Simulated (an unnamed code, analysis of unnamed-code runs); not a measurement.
# MgB2C2 (Pnnm): the host for defect calculations

Aim: the runs on the perfect crystal MgB2C2 (Pnnm) that a defect calculation needs first.

Main program and level: unnamed code; plane-wave PAW DFT, PBEsol; single point of the host's primitive cell on a dense mesh; PAW set soft_1, in the first sound run; inputs show where later runs differ.

## (1) Set-up

The structure is orthorhombic, space group Pnnm (No. 58). Conventional cell: a = 4.617 Å, b = 7.171 Å, c = 2.766 Å, α = 90.00°, β = 90.00°, γ = 90.00°. Mg has 6 C at 2.33 to 2.39 Å and 6 B at 2.42 to 2.44 Å nearest. Nearest to B lie 3 C at 1.57 to 1.59 Å and 3 Mg at 2.42 to 2.44 Å. Nearest to C lie 3 B at 1.57 to 1.59 Å and 3 Mg at 2.33 to 2.39 Å. Farther neighbours are not listed.

## (2) Primitive cell on a dense mesh

A dense mesh gives the host's converged energy, against which the supercell's sampling is tested.

Input file dense/input.yaml:

```yaml
crystal:
  lattice:
    - [4.6171364732, 0.0, 0.0]
    - [0.0, 7.1705446614, 0.0]
    - [0.0, 0.0, 2.765922915]
  atoms:
    - { symbol: Mg, position: [0.5, 0.5, 0.5] }
    - { symbol: Mg, position: [0.0, 0.0, 0.0] }
    - { symbol: B, position: [0.8841371796, 0.7295992314, 0.5] }
    - { symbol: B, position: [0.1158628204, 0.2704007686, 0.5] }
    - { symbol: B, position: [0.6158628204, 0.2295992314, 0.0] }
    - { symbol: B, position: [0.3841371796, 0.7704007686, 0.0] }
    - { symbol: C, position: [0.7843144079, 0.2208155935, 0.5] }
    - { symbol: C, position: [0.2156855921, 0.7791844065, 0.5] }
    - { symbol: C, position: [0.7156855921, 0.7208155935, 0.0] }
    - { symbol: C, position: [0.2843144079, 0.2791844065, 0.0] }
basis:
  ecutwfc: 420
  xc_grid: 2
hamiltonian:
  xc: pbesol
  pseudopotentials: { kind: paw, paw: { folder: soft_1 }, xc_functional: pbe }
kpoints:
  mp_grid: { grid: [6, 4, 10] }
scf:
  occupations: { method: fermi_dirac, width: 0.01 }
  max_iter: 80
```

Run with:

```console
$ dft run input.yaml --threads 4 --pin off --max-ram 7536MiB --backend cpu --events-out ev --progress --plain --runs-dir out
```

Numbers of over 12 decimals in the logs are rounded to 6 here.

The log of the run:

```text
Engine: dft, aarch64-unknown-linux-gnu
Pseudopotentials: kind: paw
Pseudopotential: Mg, paw, valence charge 10, recommended cutoff 420 eV (normal), soft_1/Mg.paw
Pseudopotential: B, paw, valence charge 3, recommended cutoff 420 eV (normal), soft_1/B.paw
Pseudopotential: C, paw, valence charge 4, recommended cutoff 420 eV (normal), soft_1/C.paw
Functional definition: PBEsol
  exchange = pbesol_x
  correlation = pbesol_c
Crystal: 10 atoms, lattice volume = 91.572 Å³
Basis set: ecut = 420 eV, 1769 PW (Γ), exchange–correlation on 64×96×40 points (8 copies of the dense FFT grid, shifted against one another)
Bands: 34, of which v1, the nominal top of the filled ones, is band 24 counted from 1 (23 counted from 0)
Symmetry: 8 space group operations
Space group: Pnnm (ITA 58), of the structure as read, at distance tolerance 4.5e-5 Å
k-points: 72 of 240
Non-local potential: Mg, projectors of the file, l = 0: 3, l = 1: 2, l = 2: 1
Non-local potential: B, projectors of the file, l = 0: 2, l = 1: 2, l = 2: 1
Non-local potential: C, projectors of the file, l = 0: 2, l = 1: 2, l = 2: 1
PAW form: soft (Blöchl's): semilocal exchange-correlation on the pseudo side does not see the compensation charge
PAW frozen core: Mg, regenerated for the run's functional, and the local potential with it (the file was generated under x = pbe(κ = 0.804, μ = 0.219515), c = pbe(β = 0.066725))
PAW frozen core: B, regenerated for the run's functional, and the local potential with it (the file was generated under x = pbe(κ = 0.804, μ = 0.219515), c = pbe(β = 0.066725))
PAW frozen core: C, regenerated for the run's functional, and the local potential with it (the file was generated under x = pbe(κ = 0.804, μ = 0.219515), c = pbe(β = 0.066725))
PAW one-centre angular grid: Mg, 110 points (default); XC on 64 Gauss nodes
PAW one-centre angular grid: B, 110 points (default); XC on 64 Gauss nodes
PAW one-centre angular grid: C, 110 points (default); XC on 64 Gauss nodes
Initial density: superposition of atomic densities (chi_scale 0.1, normalization cell, long waves kept (reshape's long-wave potential 0.01 eV rms))
Initial wavefunctions: pseudopotential atomic-orbital guess
Functional: x = pbesol(κ = 0.804, μ = 0.123457), c = pbesol(β = 0.046)
SCF iter   1: F=—  HF=-5427.633595 eV  |F-HF|=—  |Δ(HF+E_count)|=         —  Δρ=1.08e-1  dr2=1.33e1  ethr=3.10e-3  ⟨swp⟩=6.4  Hψ=11539  notcnv=0  defer=5
preconditioner: auto → Resta (q_TF=auto, 2.450 Å⁻¹)  ε∞=3.8  [insulator: Δε(μ)=2.707 eV  Ē_g=13.187 eV  σ=0.010 eV  W_gap=1.00  n_scr=20 (ndim 8)  ℏωp=22.0 eV  f_vac=0.000  D(μ)=0.00/eV (n_scr^D=0)  ε∞_Penn≈3.8]
SCF iter   2: F=—  HF=-5423.898191 eV  |F-HF|=—  |Δ(HF+E_count)|=    3.74e0  Δρ=4.87e-2  dr2=2.58e0  ethr=3.10e-3  ⟨swp⟩=3.0  Hψ=4766  notcnv=0  defer=381
SCF iter   3: F=—  HF=-5422.984024 eV  |F-HF|=—  |Δ(HF+E_count)|=   9.14e-1  Δρ=1.09e-2  dr2=1.68e-1  ethr=3.10e-3  ⟨swp⟩=2.3  Hψ=3686  notcnv=0  defer=379
SCF iter   4: F=—  HF=-5422.939043 eV  |F-HF|=—  |Δ(HF+E_count)|=   4.50e-2  Δρ=2.87e-3  dr2=1.02e-2  ethr=3.49e-4  ⟨swp⟩=2.6  Hψ=4081  notcnv=0  defer=368
SCF iter   5: F=—  HF=-5422.939830 eV  |F-HF|=—  |Δ(HF+E_count)|=   7.87e-4  Δρ=4.75e-4  dr2=3.05e-4  ethr=2.12e-5  ⟨swp⟩=2.2  Hψ=3314  notcnv=0  defer=224
automatic band count: iteration 5 solves 32 bands in place of 34: the levels show a gap, and the empty bands left out lie too high to hold charge; the band table lists the bands solved (type scf.n_extra_bands for more)
SCF iter   6: F=—  HF=-5422.939996 eV  |F-HF|=—  |Δ(HF+E_count)|=   1.65e-4  Δρ=9.63e-5  dr2=7.52e-6  ethr=6.36e-7  ⟨swp⟩=2.0  Hψ=3523  notcnv=0  defer=224
SCF iter   7: F=—  HF=-5422.939959 eV  |F-HF|=—  |Δ(HF+E_count)|=   3.67e-5  Δρ=2.56e-5  dr2=3.45e-7  ethr=1.57e-8  ⟨swp⟩=2.0  Hψ=3809  notcnv=0  defer=224
SCF iter   8: F=-5422.939959 eV  HF=-5422.939959 eV  |F-HF|=8.52e-9  |Δ(HF+E_count)|=   1.48e-7  Δρ=5.79e-6  dr2=3.03e-8  ethr=2.08e-10  ⟨swp⟩=3.0  Hψ=5316  notcnv=0
SCF 1 converged in 8 iterations: F = -5422.939959 eV  dr2 = 3.03e-8
  greatest PAW one-centre occupation: 1.000 electrons in one spin orbital (limit 2), on the Mg atom at site 1 (counted from 0), in its partial waves of l = 0
SCF converged after 8 iterations
Free energy (F): -5422.939959 eV
Harris-Foulkes:  -5422.939959 eV  (|F-HF|=8.52e-9)
Internal energy: -5422.939959 eV  (E = F + TS)
E sigma→0 (E₀):  -5422.939959 eV
Fermi energy:    8.753253 eV
--- Per-component energies (eV) ---
  E_band       = -609.721744
  E_kinetic    = 694.154341
  E_local      = -3923.628910  (includes V_loc(G=0)·N_el)
  E_nonlocal   = 516.418151
  E_hartree    = 1342.522436
  E_xc         = -373.321290
  E_vxc        = -457.918313  (∫ρ·V_xc dr)
  E_paw        = -1262.915161  (= ΣΔE_a)
  E_vpaw       = -123.784662  (= ΣTr[D̂ρ^β])
  E_aug_tail   = -0.000160  (compensation charges beyond the density's cutoff)
  E_ewald      = -2416.430336
  E_core_change = 0.260970  (= ΣΔE_core)
  E_smearing   = -0.000000  (= −TS)
  E_closure    = 0.000000  (closes the sum)
  Σ components = -5422.939959   (vs F -5422.939959, Δ=0.00e0)
```

The job ended after 3.1 s (4 threads of Arm Neoverse V1, shared host; peak memory 0.46 GiB).

The column dr2 measures how far the density is from self-consistency, as an energy; F and HF (Harris–Foulkes) agree once it is small.

## (3) Self-consistent run

This step: plane-wave PAW DFT, PBEsol; single point of the defect-free supercell, a test of its k-points; PAW set soft_1 (unnamed code).

System of this step: MgB2C2 (Pnnm). The cell holds 60 atoms: 12 Mg, 24 B and 24 C. Cell: a = 8.528 Å, b = 8.528 Å, c = 8.298 Å, α = 90.0°, β = 90.0°, γ = 65.6°.

Input file pristine.sampling/input.yaml:

```yaml
crystal:
  lattice:
    - [4.6171364732, 7.1705446614, 0.0]
    - [-4.6171364732, 7.1705446614, 0.0]
    - [0.0, 0.0, 8.2977687449]
  atoms:
    - { symbol: Mg, position: [0.0, 0.5, 0.1666666667] }
    - { symbol: Mg, position: [0.5, 0.0, 0.1666666667] }
    - { symbol: Mg, position: [0.0, 0.0, 0.0] }
    - { symbol: Mg, position: [0.5, 0.5, 0.0] }
    - { symbol: B, position: [0.3068682055, 0.4227310259, 0.1666666667] }
    - { symbol: B, position: [0.8068682055, 0.9227310259, 0.1666666667] }
    - { symbol: B, position: [0.1931317945, 0.0772689741, 0.1666666667] }
    - { symbol: B, position: [0.6931317945, 0.5772689741, 0.1666666667] }
    - { symbol: B, position: [0.4227310259, 0.8068682055, 0.0] }
    - { symbol: B, position: [0.9227310259, 0.3068682055, 0.0] }
    - { symbol: B, position: [0.0772689741, 0.6931317945, 0.0] }
    - { symbol: B, position: [0.5772689741, 0.1931317945, 0.0] }
    - { symbol: C, position: [0.0025650007, 0.2182505928, 0.1666666667] }
    - { symbol: C, position: [0.5025650007, 0.7182505928, 0.1666666667] }
    - { symbol: C, position: [0.4974349993, 0.2817494072, 0.1666666667] }
    - { symbol: C, position: [0.9974349993, 0.7817494072, 0.1666666667] }
    - { symbol: C, position: [0.2182505928, 0.5025650007, 0.0] }
    - { symbol: C, position: [0.7182505928, 0.0025650007, 0.0] }
    - { symbol: C, position: [0.2817494072, 0.9974349993, 0.0] }
    - { symbol: C, position: [0.7817494072, 0.4974349993, 0.0] }
    - { symbol: Mg, position: [0.0, 0.5, 0.5] }
    - { symbol: Mg, position: [0.5, 0.0, 0.5] }
    - { symbol: Mg, position: [0.0, 0.0, 0.3333333333] }
    - { symbol: Mg, position: [0.5, 0.5, 0.3333333333] }
    - { symbol: B, position: [0.3068682055, 0.4227310259, 0.5] }
    - { symbol: B, position: [0.8068682055, 0.9227310259, 0.5] }
    - { symbol: B, position: [0.1931317945, 0.0772689741, 0.5] }
    - { symbol: B, position: [0.6931317945, 0.5772689741, 0.5] }
    - { symbol: B, position: [0.4227310259, 0.8068682055, 0.3333333333] }
    - { symbol: B, position: [0.9227310259, 0.3068682055, 0.3333333333] }
    - { symbol: B, position: [0.0772689741, 0.6931317945, 0.3333333333] }
    - { symbol: B, position: [0.5772689741, 0.1931317945, 0.3333333333] }
    - { symbol: C, position: [0.0025650007, 0.2182505928, 0.5] }
    - { symbol: C, position: [0.5025650007, 0.7182505928, 0.5] }
    - { symbol: C, position: [0.4974349993, 0.2817494072, 0.5] }
    - { symbol: C, position: [0.9974349993, 0.7817494072, 0.5] }
    - { symbol: C, position: [0.2182505928, 0.5025650007, 0.3333333333] }
    - { symbol: C, position: [0.7182505928, 0.0025650007, 0.3333333333] }
    - { symbol: C, position: [0.2817494072, 0.9974349993, 0.3333333333] }
    - { symbol: C, position: [0.7817494072, 0.4974349993, 0.3333333333] }
    - { symbol: Mg, position: [0.0, 0.5, 0.8333333333] }
    - { symbol: Mg, position: [0.5, 0.0, 0.8333333333] }
    - { symbol: Mg, position: [0.0, 0.0, 0.6666666667] }
    - { symbol: Mg, position: [0.5, 0.5, 0.6666666667] }
    - { symbol: B, position: [0.3068682055, 0.4227310259, 0.8333333333] }
    - { symbol: B, position: [0.8068682055, 0.9227310259, 0.8333333333] }
    - { symbol: B, position: [0.1931317945, 0.0772689741, 0.8333333333] }
    - { symbol: B, position: [0.6931317945, 0.5772689741, 0.8333333333] }
    - { symbol: B, position: [0.4227310259, 0.8068682055, 0.6666666667] }
    - { symbol: B, position: [0.9227310259, 0.3068682055, 0.6666666667] }
    - { symbol: B, position: [0.0772689741, 0.6931317945, 0.6666666667] }
    - { symbol: B, position: [0.5772689741, 0.1931317945, 0.6666666667] }
    - { symbol: C, position: [0.0025650007, 0.2182505928, 0.8333333333] }
    - { symbol: C, position: [0.5025650007, 0.7182505928, 0.8333333333] }
    - { symbol: C, position: [0.4974349993, 0.2817494072, 0.8333333333] }
    - { symbol: C, position: [0.9974349993, 0.7817494072, 0.8333333333] }
    - { symbol: C, position: [0.2182505928, 0.5025650007, 0.6666666667] }
    - { symbol: C, position: [0.7182505928, 0.0025650007, 0.6666666667] }
    - { symbol: C, position: [0.2817494072, 0.9974349993, 0.6666666667] }
    - { symbol: C, position: [0.7817494072, 0.4974349993, 0.6666666667] }
basis:
  ecutwfc: 420
  xc_grid: 2
hamiltonian:
  xc: pbesol
  pseudopotentials: { kind: paw, paw: { folder: soft_1 }, xc_functional: pbe }
kpoints:
  mp_grid: { grid: [1, 1, 1] }
scf:
  occupations: { method: fermi_dirac, width: 0.01 }
  max_iter: 80
```

The log of the run:

```text
[...]
Crystal: 60 atoms, lattice volume = 549.435 Å³
Basis set: ecut = 420 eV, 10723 PW (Γ), exchange–correlation on 120×120×120 points (8 copies of the dense FFT grid, shifted against one another)
Bands: 204, of which v1, the nominal top of the filled ones, is band 144 counted from 1 (143 counted from 0)
Symmetry: 48 space group operations
[...]
k-points: 1
[...]
SCF iter   1: F=—  HF=-32565.622483 eV  |F-HF|=—  |Δ(HF+E_count)|=         —  Δρ=1.08e-1  dr2=7.85e1  ethr=3.10e-3  ⟨swp⟩=7.0  Hψ=951  notcnv=0  defer=5
[...]
SCF iter   8: F=-32538.269795 eV  HF=-32538.269795 eV  |F-HF|=8.84e-8  |Δ(HF+E_count)|=   2.43e-6  Δρ=5.62e-6  dr2=1.57e-7  ethr=1.91e-10  ⟨swp⟩=3.0  Hψ=446  notcnv=0
SCF 1 converged in 8 iterations: F = -32538.269795 eV  dr2 = 1.57e-7
[...]
SCF converged after 8 iterations
Free energy (F): -32538.269795 eV
[...]
Internal energy: -32538.269795 eV  (E = F + TS)
E sigma→0 (E₀):  -32538.269795 eV
Fermi energy:    8.804470 eV
[...]
```

It took 2.5 s on 4 threads; peak memory 0.63 GiB.

This step gave:

| Item | Value |
| --- | --- |
| energy over dense mesh | -0.01050 eV/atom |

[end of part 1 of 3]

[Logs are printed without paths, hosts, clocks, repeated set-up lines and the standing remarks that a program may print on its own settings, such as how far it seeks lower states.]

[Hosts, paths, dates, database ids (printed as entryN), source tags and the programs' standing remarks are cut or masked in the printed files.]

[Runs of the host that timed out are not shown.]

[For some hosts the program warned that the k-mesh of the response run may be too coarse for force constants and the static dielectric constant; such warnings are not always shown.]

[The program warned that the k-mesh of a response run behind this text may be too coarse: force constants, and the static dielectric constant and all else formed from them, are not shown converged.]
